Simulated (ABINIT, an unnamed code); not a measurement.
**How the form of the self-energy moves the gap of NaTaO3 (P4/mbm)**

How much does the gap of NaTaO3 (P4/mbm) depend on the approximation to the self-energy?

Calculated with ABINIT 10.8.3; LDA and many-body steps on it, plane waves.

## Step 1: The starting structure

It takes space group P4/mbm (No. 127, tetragonal). Conventional cell: a = 5.550 Å, b = 5.550 Å, c = 3.933 Å, α = 90.00°, β = 90.00°, γ = 90.00°. Nearest to Na lie 12 O at 2.65 to 2.91 Å. Nearest to Ta lie 6 O at 1.97 Å. Nearest to O lie 2 Ta at 1.97 Å and 4 Na at 2.78 Å. O has 2 Ta at 1.97 Å and 4 Na at 2.65 to 2.91 Å nearest. Farther neighbours and most contacts between anions are not listed.

The cell and positions come from the Crystallography Open Database and are kept as given unless a step says otherwise. Spin-orbit coupling is left out unless a step names it.

## Step 2: Empty states on the mesh, 2×2×4 mesh, 441 bands

This step: ABINIT 10.8.3; DFT, LDA, plane waves, norm-conserving pseudopotentials.

The sums over transitions need many empty states on a uniform mesh; this step solves for them.

run.abi reads:

```
acell 3*1.0 Angstrom
rprim 
  5.550300000000 0.000000000000 0.000000000000
  0.000000000000 5.550300000000 0.000000000000
  0.000000000000 0.000000000000 3.933500000000
ntypat 3
znucl 11 73 8
natom 10
typat 1 1 2 2 3 3 3 3 3 3
xred 
  0.000000000000 0.500000000000 0.500000000000
  0.500000000000 0.000000000000 0.500000000000
  0.000000000000 0.000000000000 0.000000000000
  0.500000000000 0.500000000000 0.000000000000
  0.000000000000 0.000000000000 0.500000000000
  0.500000000000 0.500000000000 0.500000000000
  0.274100000000 0.774100000000 0.000000000000
  0.225900000000 0.274100000000 0.000000000000
  0.725900000000 0.225900000000 0.000000000000
  0.774100000000 0.725900000000 0.000000000000
pp_dirpath "pseudos"
pseudos "Na.upf, Ta.upf, O.upf"
ecut 38
ngkpt 2 2 4
nshiftk 1
shiftk 0 0 0
kptopt 1
chksymbreak 0
iscf -2
irdden 1
istwfk *1
nband 441
nbdbuf 40
tolwfr 1e-09
nstep 60
prtvol 0
indata_prefix "in"
outdata_prefix "out"
tmpdata_prefix "tmp"
```

Run with:

```bash
$ OMP_NUM_THREADS=1 mpirun -n 4 abinit run.abi > log
```

Numbers of over 12 decimals in the logs are rounded to 6 here.

Log:

```text
.Version 10.8.3 of ABINIT. v10.8.2 released Aug 2026.

 Symmetries : space group P4/m b m (#127); Bravais tP (primitive tetrag.)
[... echo of the input left out ...]
== DATASET  1 ==================================================================
-   mpi_nproc: 4, omp_nthreads: 1 (-1 if OMP is not activated)

--- !DatasetInfo
iteration_state: {dtset: 1, }
dimensions: {natom: 10, nkpt: 9, mband: 441, nsppol: 1, nspinor: 1, nspden: 1, mpw: 9180, }
cutoff_energies: {ecut:  38.0, pawecutdg:  -1.0, }
[...]
4.45218    4.45856    4.45858    4.46525    4.47468    4.48692    4.48715    4.49555
   4.49984    4.50172    4.50274    4.50346    4.52664    4.52814    4.55091    4.55433
   4.55597
 prteigrs : prtvol=0 or 1, do not print more k-points.

== END DATASET(S) ==============================================================
================================================================================

 -outvars: echo values of variables after computation  --------
            nband         441
             nkpt           9
          spgroup         127
 [... the other variables as echoed above ...]

 Calculation completed.
```

Elapsed: 17 min, on 4 MPI ranks of Arm Neoverse V1, shared host; peak memory 0.91 GiB; 68 min of CPU time.

This step gave:

```yaml
gap: 2.260 eV
k_of_the_valence_top: 0, 0, 0.5
k_of_the_conduction_bottom: 0, 0, 0
least_direct_gap: 2.415 eV
k_points_computed: 9
lowest_point_of_the_top_converged_band_above_the_valence_top: 110.8197 eV
```

On this mesh the gap is 2.260 eV.

The density comes from a self-consistent run that is not shown.

## Step 3: Screening, 2×2×4 mesh, 187 bands, screening to 141.5 eV

The RPA dielectric matrix is built and inverted for each q.

This step: RPA screening on LDA, plane waves, norm-conserving pseudopotentials.

run.abi, as its differences from that of step 2:

```diff
@@ -28,10 +28,11 @@
 chksymbreak 0
-iscf -2
-irdden 1
 istwfk *1
-nband 441
-nbdbuf 40
-tolwfr 1e-09
-nstep 60
-prtvol 0
+occopt 1
+irdwfk 1
+optdriver 3
+nband 187
+ecuteps 5.2
+inclvkb 2
+awtr 1
+symchi 1
 indata_prefix "in"
```

Log:

```text
.Version 10.8.3 of ABINIT. v10.8.2 released Aug 2026.

 Symmetries : space group P4/m b m (#127); Bravais tP (primitive tetrag.)
[... echo of the input left out ...]
== DATASET  1 ==================================================================
-   mpi_nproc: 4, omp_nthreads: 1 (-1 if OMP is not activated)

--- !DatasetInfo
iteration_state: {dtset: 1, }
dimensions: {natom: 10, nkpt: 9, mband: 187, nsppol: 1, nspinor: 1, nspden: 1, mpw: 9180, }
cutoff_energies: {ecut:  38.0, pawecutdg:  -1.0, }
electrons: {nelect:   8.00000000E+01, charge:   0.00000000E+00, occopt:   1.00000000E+00, tsmear:   1.00000000E-02, }

 SCREENING: Calculation of the susceptibility and dielectric matrices

 Based on a program developped by R.W. Godby, V. Olevano, G. Onida, and L. Reining.
 Incorporated in ABINIT by V. Olevano, G.-M. Rignanese, and M. Torrent.
.Using double precision arithmetic ; gwpc =  8

[... cell and pseudopotentials left out ...]
--------------------------------------------------------------------------------

 ==== K-mesh for the wavefunctions ====
 Number of points in the irreducible wedge :     9
[... list of points left out ...]
 Together with 16 symmetry operations and time-reversal symmetry
 yields    16 points in the full Brillouin Zone.

 ==== Q-mesh for the screening function ====
 Number of points in the irreducible wedge :     9
[... list of points left out ...]
 Together with 16 symmetry operations and time-reversal symmetry
 yields    16 points in the full Brillouin Zone.

 setmesh: FFT mesh size selected  =    40x   40x   30
          total number of points  =        48000

 vcoul_init : cutoff-mode = AUXILIARY_FUNCTION
 q-points for optical limit:   1
     1)      0.000010    0.000020    0.000030

- screening: taking advantage of time-reversal symmetry
- Maximum band index for partially occupied states nbvw = 40
- Remaining bands to be divided among processors   nbcw = 147
- Number of bands treated by each node ~36

 Number of electrons calculated from density =   80.0000; Expected =   80.0000
 average of density, n =  0.097832
 r_s =    1.3463
 omega_plasma =   30.1715 [eV]

 calculating chi0 at frequencies [eV] :
  1    0.000000E+00    0.000000E+00
  2    0.000000E+00    3.017146E+01

--------------------------------------------------------------------------------
  q-point number  1        q = ( 0.000000, 0.000000, 0.000000) [r.l.u.]
--------------------------------------------------------------------------------
[... chi0 elements left out ...]
 For q-point:  0.000010 0.000020 0.000030
  dielectric constant =   5.6479
  dielectric constant without local fields =   5.9486

  Average fulfillment of the sum rule on Im[epsilon] for q-point    1 :     58.16  [%]
[... wings left out ...]
  q-point number  2        q = ( 0.500000, 0.000000, 0.000000) [r.l.u.]
--------------------------------------------------------------------------------
[... chi0 elements left out ...]
  Average fulfillment of the sum rule on Im[epsilon] for q-point    2 :     65.17  [%]

 [... 7 further q-points ...]
```

Elapsed: 5.1 min, on 4 MPI ranks; peak memory 3.4 GiB; 21 min of CPU time.

This step gave:

* ε∞ with local fields, on this mesh, along the program's q direction: 5.648
* the same without local fields: 5.949
* plasma frequency: 30.17 eV
* plane waves in the screening matrix: 479

Local fields lower ε∞ by 5 %. On a Γ-centred mesh this coarse the value itself is usually too large, while a short band sum pulls it down.

## Step 4: G0W0, Godby-Needs plasmon pole

The self-energy is evaluated for the states that the input lists, and the levels follow from it, in one-shot runs by the linearised quasiparticle equation.

This step: G0W0 on LDA, plane waves, norm-conserving pseudopotentials.

run.abi, as its differences from that of step 3:

```diff
@@ -31,8 +31,17 @@
 irdwfk 1
-optdriver 3
+optdriver 4
 nband 187
+gwcalctyp 0
+ecutsigx 38
+symsigma 1
+nkptgw 2
+kptgw 
+  0.0000000000 0.0000000000 0.5000000000
+  0.0000000000 0.0000000000 0.0000000000
+bdgw 
+  39 43
+  38 42
 ecuteps 5.2
-inclvkb 2
-awtr 1
-symchi 1
+irdscr 1
+ppmodel 1
 indata_prefix "in"
```

Log:

```text
.Version 10.8.3 of ABINIT. v10.8.2 released Aug 2026.

 Symmetries : space group P4/m b m (#127); Bravais tP (primitive tetrag.)
[... echo of the input left out ...]
== DATASET  1 ==================================================================
-   mpi_nproc: 4, omp_nthreads: 1 (-1 if OMP is not activated)

--- !DatasetInfo
iteration_state: {dtset: 1, }
dimensions: {natom: 10, nkpt: 9, mband: 187, nsppol: 1, nspinor: 1, nspden: 1, mpw: 9180, }
cutoff_energies: {ecut:  38.0, pawecutdg:  -1.0, }
electrons: {nelect:   8.00000000E+01, charge:   0.00000000E+00, occopt:   1.00000000E+00, tsmear:   1.00000000E-02, }

 SIGMA: Calculation of the GW corrections

 Based on a program developped by R.W. Godby, V. Olevano, G. Onida, and L. Reining.
 Incorporated in ABINIT by V. Olevano, G.-M. Rignanese, and M. Torrent.
.Using double precision arithmetic ; gwpc =  8

[... cell and pseudopotentials left out ...]
--------------------------------------------------------------------------------

 ==== K-mesh for the wavefunctions ====
 Number of points in the irreducible wedge :     9
[... list of points left out ...]
 Together with 16 symmetry operations and time-reversal symmetry
 yields    16 points in the full Brillouin Zone.

 ==== Q-mesh for screening function ====
 Number of points in the irreducible wedge :     9
[... list of points left out ...]
 Together with 16 symmetry operations and time-reversal symmetry
 yields    16 points in the full Brillouin Zone.

 vcoul_init : cutoff-mode = AUXILIARY_FUNCTION
 q-points for optical limit:   1
     1)      0.000010    0.000020    0.000030
 setmesh: FFT mesh size selected  =    60x   60x   45
          total number of points  =       162000

 Number of electrons calculated from density =   80.0000; Expected =   80.0000
 average of density, n =  0.097832
 r_s =    1.3463
 omega_plasma =   30.1715 [eV]

 === KS Band Gaps ===
  >>>> For spin  1
   Minimum direct gap =   2.4150 [eV], located at k-point      :   0.0000  0.0000  0.0000
   Fundamental gap    =   2.2606 [eV], Top of valence bands at :   0.0000  0.0000  0.5000
                                       Bottom of conduction at :   0.0000  0.0000  0.0000
 SIGMA fundamental parameters:
 PLASMON POLE MODEL  1
 number of plane-waves for SigmaX                 9125
 number of plane-waves for SigmaC and W            479
 number of plane-waves for wavefunctions          9125
 number of bands                                   187
 number of independent spin polarizations            1
 number of spinorial components                      1
 number of k-points in IBZ                           9
 number of q-points in IBZ                           9
 number of symmetry operations                      16
 number of k-points in BZ                           16
 number of q-points in BZ                           16
 number of frequencies for dSigma/dE                 9
 frequency step for dSigma/dE [eV]                0.25
 number of omega for Sigma on real axis              0
 max omega for Sigma on real axis  [eV]           0.00
 zcut for avoiding poles [eV]                     0.10

 EPSILON^-1 parameters (SCR file):
 dimension of the eps^-1 matrix on file            479
 dimension of the eps^-1 matrix used               479
 number of plane-waves for wavefunctions          9125
 number of bands                                   187
 number of q-points in IBZ                           9
 number of frequencies                               2
 number of real frequencies                          1
 number of imag frequencies                          1

 matrix elements of self-energy operator (all in [eV])

 Perturbative Calculation

--- !SelfEnergy_ee
iteration_state: {dtset: 1, }
kpoint     : [   0.000,    0.000,    0.500, ]
spin       : 1
KS_gap     :    2.430
QP_gap     :    4.225
Delta_QP_KS:    1.796
data: !SigmaeeData |
     Band     E0 <VxcDFT>   SigX SigC(E0)      Z dSigC/dE  Sig(E)    E-E0       E
       39   4.009 -20.000 -25.023   4.848   0.772  -0.295 -20.135  -0.136   3.874
       40   4.009 -20.000 -25.023   4.848   0.772  -0.295 -20.135  -0.136   3.874
       41   6.439 -15.297  -9.155  -4.134   0.827  -0.210 -13.638   1.660   8.099
       42   9.220 -18.018 -11.819  -3.998   0.811  -0.234 -16.234   1.785  11.005
       43   9.220 -18.018 -11.819  -3.998   0.811  -0.234 -16.234   1.785  11.005

--- !SelfEnergy_ee
iteration_state: {dtset: 1, }
kpoint     : [   0.000,    0.000,    0.000, ]
spin       : 1
KS_gap     :    2.415
QP_gap     :    4.199
Delta_QP_KS:    1.784
data: !SigmaeeData |
     Band     E0 <VxcDFT>   SigX SigC(E0)      Z dSigC/dE  Sig(E)    E-E0       E
       38   3.268 -20.305 -25.441   4.831   0.780  -0.281 -20.543  -0.238   3.030
       39   3.268 -20.305 -25.441   4.831   0.780  -0.281 -20.543  -0.238   3.030
       40   3.855 -19.762 -24.951   4.928   0.773  -0.294 -19.963  -0.201   3.654
       41   6.270 -15.117  -9.309  -3.899   0.829  -0.206 -13.535   1.583   7.853
       42   6.270 -15.117  -9.309  -3.899   0.829  -0.206 -13.535   1.583   7.853

== END DATASET(S) ==============================================================
================================================================================

 -outvars: echo values of variables after computation  --------
           etotal      0.0000000000E+00
            nband         187
             nkpt           9
          spgroup         127
 [... the other variables as echoed above ...]

 Calculation completed.
```

It took 51 s on 4 MPI ranks; peak memory 2.4 GiB; 3.4 min of CPU time.

This step gave:

* G0W0 gap on the points computed: 3.979 eV
* starting gap on the mesh: 2.260 eV
* k of the valence top: 0, 0, 0.5
* k of the conduction bottom: 0, 0, 0
* Z at the valence top: 0.772
* Z at the conduction bottom: 0.829
* least direct G0W0 gap on the computed points: 4.199 eV

The gap on the mesh goes from 2.26 eV to 3.98 eV, a correction of +1.72 eV.

## Step 5: G0W0, von der Linden-Horsch plasmon pole

run.abi, as its differences from that of step 4:

```diff
@@ -45,3 +45,3 @@
 irdscr 1
-ppmodel 1
+ppmodel 3
 indata_prefix "in"
```

Log:

```text
.Version 10.8.3 of ABINIT. v10.8.2 released Aug 2026.

 Symmetries : space group P4/m b m (#127); Bravais tP (primitive tetrag.)
[... echo of the input left out ...]
== DATASET  1 ==================================================================
-   mpi_nproc: 4, omp_nthreads: 1 (-1 if OMP is not activated)

--- !DatasetInfo
iteration_state: {dtset: 1, }
dimensions: {natom: 10, nkpt: 9, mband: 187, nsppol: 1, nspinor: 1, nspden: 1, mpw: 9180, }
cutoff_energies: {ecut:  38.0, pawecutdg:  -1.0, }
electrons: {nelect:   8.00000000E+01, charge:   0.00000000E+00, occopt:   1.00000000E+00, tsmear:   1.00000000E-02, }

 SIGMA: Calculation of the GW corrections

 Based on a program developped by R.W. Godby, V. Olevano, G. Onida, and L. Reining.
 Incorporated in ABINIT by V. Olevano, G.-M. Rignanese, and M. Torrent.
.Using double precision arithmetic ; gwpc =  8

[... cell and pseudopotentials left out ...]
--------------------------------------------------------------------------------

 ==== K-mesh for the wavefunctions ====
 Number of points in the irreducible wedge :     9
[... list of points left out ...]
 Together with 16 symmetry operations and time-reversal symmetry
 yields    16 points in the full Brillouin Zone.

 ==== Q-mesh for screening function ====
 Number of points in the irreducible wedge :     9
[... list of points left out ...]
 Together with 16 symmetry operations and time-reversal symmetry
 yields    16 points in the full Brillouin Zone.

 vcoul_init : cutoff-mode = AUXILIARY_FUNCTION
 q-points for optical limit:   1
     1)      0.000010    0.000020    0.000030
 setmesh: FFT mesh size selected  =    60x   60x   45
          total number of points  =       162000

 Number of electrons calculated from density =   80.0000; Expected =   80.0000
[...]
number of omega for Sigma on real axis              0
 max omega for Sigma on real axis  [eV]           0.00
 zcut for avoiding poles [eV]                     0.10

 EPSILON^-1 parameters (SCR file):
 dimension of the eps^-1 matrix on file            479
 dimension of the eps^-1 matrix used               479
 number of plane-waves for wavefunctions          9125
 number of bands                                   187
 number of q-points in IBZ                           9
 number of frequencies                               2
 number of real frequencies                          1
 number of imag frequencies                          1

 matrix elements of self-energy operator (all in [eV])

 Perturbative Calculation

--- !SelfEnergy_ee
iteration_state: {dtset: 1, }
kpoint     : [   0.000,    0.000,    0.500, ]
spin       : 1
KS_gap     :    2.430
QP_gap     :    4.203
Delta_QP_KS:    1.774
data: !SigmaeeData |
     Band     E0 <VxcDFT>   SigX SigC(E0)      Z dSigC/dE  Sig(E)    E-E0       E
       39   4.009 -20.000 -25.023   4.727   0.843  -0.186 -20.250  -0.250   3.759
       40   4.009 -20.000 -25.023   4.727   0.843  -0.186 -20.250  -0.250   3.759
       41   6.439 -15.297  -9.155  -4.410   0.879  -0.137 -13.774   1.523   7.962
[...]
--- !SelfEnergy_ee
iteration_state: {dtset: 1, }
kpoint     : [   0.000,    0.000,    0.000, ]
spin       : 1
KS_gap     :    2.415
QP_gap     :    4.180
Delta_QP_KS:    1.765
data: !SigmaeeData |
     Band     E0 <VxcDFT>   SigX SigC(E0)      Z dSigC/dE  Sig(E)    E-E0       E
[...]
41   6.270 -15.117  -9.309  -4.188   0.880  -0.136 -13.691   1.426   7.696
       42   6.270 -15.117  -9.309  -4.188   0.880  -0.136 -13.691   1.426   7.696

== END DATASET(S) ==============================================================
================================================================================

 -outvars: echo values of variables after computation  --------
           etotal      0.0000000000E+00
            nband         187
             nkpt           9
          spgroup         127
 [... the other variables as echoed above ...]

 Calculation completed.
```

Elapsed: 23 s, on 4 MPI ranks; peak memory 2.1 GiB.

Numbers from this step:

```yaml
g0w0_gap_on_the_points_computed: 3.937 eV
starting_gap_on_the_mesh: 2.260 eV
k_of_the_valence_top: 0, 0, 0.5
k_of_the_conduction_bottom: 0, 0, 0
z_at_the_valence_top: 0.843
z_at_the_conduction_bottom: 0.88
least_direct_g0w0_gap_on_the_computed_points: 4.18 eV
```

Against G0W0 in ABINIT (2×2×4 mesh, 187 bands, screening to 141.5 eV, Godby-Needs plasmon pole), the gap moves by −0.042 eV.

## Step 6: G0W0, Engel-Farid plasmon pole

run.abi, as its differences from that of step 5:

```diff
@@ -45,3 +45,3 @@
 irdscr 1
-ppmodel 3
+ppmodel 4
 indata_prefix "in"
```

Log:

```text
.Version 10.8.3 of ABINIT. v10.8.2 released Aug 2026.

 Symmetries : space group P4/m b m (#127); Bravais tP (primitive tetrag.)
[... echo of the input left out ...]
== DATASET  1 ==================================================================
-   mpi_nproc: 4, omp_nthreads: 1 (-1 if OMP is not activated)

--- !DatasetInfo
iteration_state: {dtset: 1, }
dimensions: {natom: 10, nkpt: 9, mband: 187, nsppol: 1, nspinor: 1, nspden: 1, mpw: 9180, }
cutoff_energies: {ecut:  38.0, pawecutdg:  -1.0, }
[...]
Band     E0 <VxcDFT>   SigX SigC(E0)      Z dSigC/dE  Sig(E)    E-E0       E
[...]
41   6.270 -15.117  -9.309  -4.026   0.843  -0.187 -13.616   1.502   7.772
       42   6.270 -15.117  -9.309  -4.026   0.843  -0.187 -13.616   1.502   7.772

== END DATASET(S) ==============================================================
================================================================================

 -outvars: echo values of variables after computation  --------
           etotal      0.0000000000E+00
            nband         187
             nkpt           9
          spgroup         127
 [... the other variables as echoed above ...]

 Calculation completed.
```

The job ended after 24 s (4 MPI ranks; peak memory 2.1 GiB).

Numbers from this step:

```
G0W0 gap on the points computed              : 3.944 eV
starting gap on the mesh                     : 2.260 eV
k of the valence top                         : 0, 0, 0.5
k of the conduction bottom                   : 0, 0, 0
least direct G0W0 gap on the computed points : 4.173 eV
```

Against G0W0 in ABINIT (2×2×4 mesh, 187 bands, screening to 141.5 eV, Godby-Needs plasmon pole), the gap moves by −0.035 eV.

[end of part 1 of 2]

[Paths, hosts, dates, memory and timing lines, banners, echoed tables and standing remarks are left out of the program output.]

[Logs are printed without paths, hosts, clocks, repeated set-up lines and the standing remarks that a program may print on its own settings, such as how far it seeks lower states.]

[Runs of the session that timed out or met a known fault of the program may be left out.]

[Hosts, paths, dates, database ids (printed as entryN), source tags and the programs' standing remarks are cut or masked in the printed files.]

[G0W0 gaps are taken among the corrected bands and points alone; a level outside them can change the order at an edge.]

[Where the unnamed code stands beside ABINIT at settings called matched, ABINIT's density can come from a denser mesh and the files from another edition; pairs whose starting gaps differed by over 0.03 eV were left out, so agreement reads better than it is.]
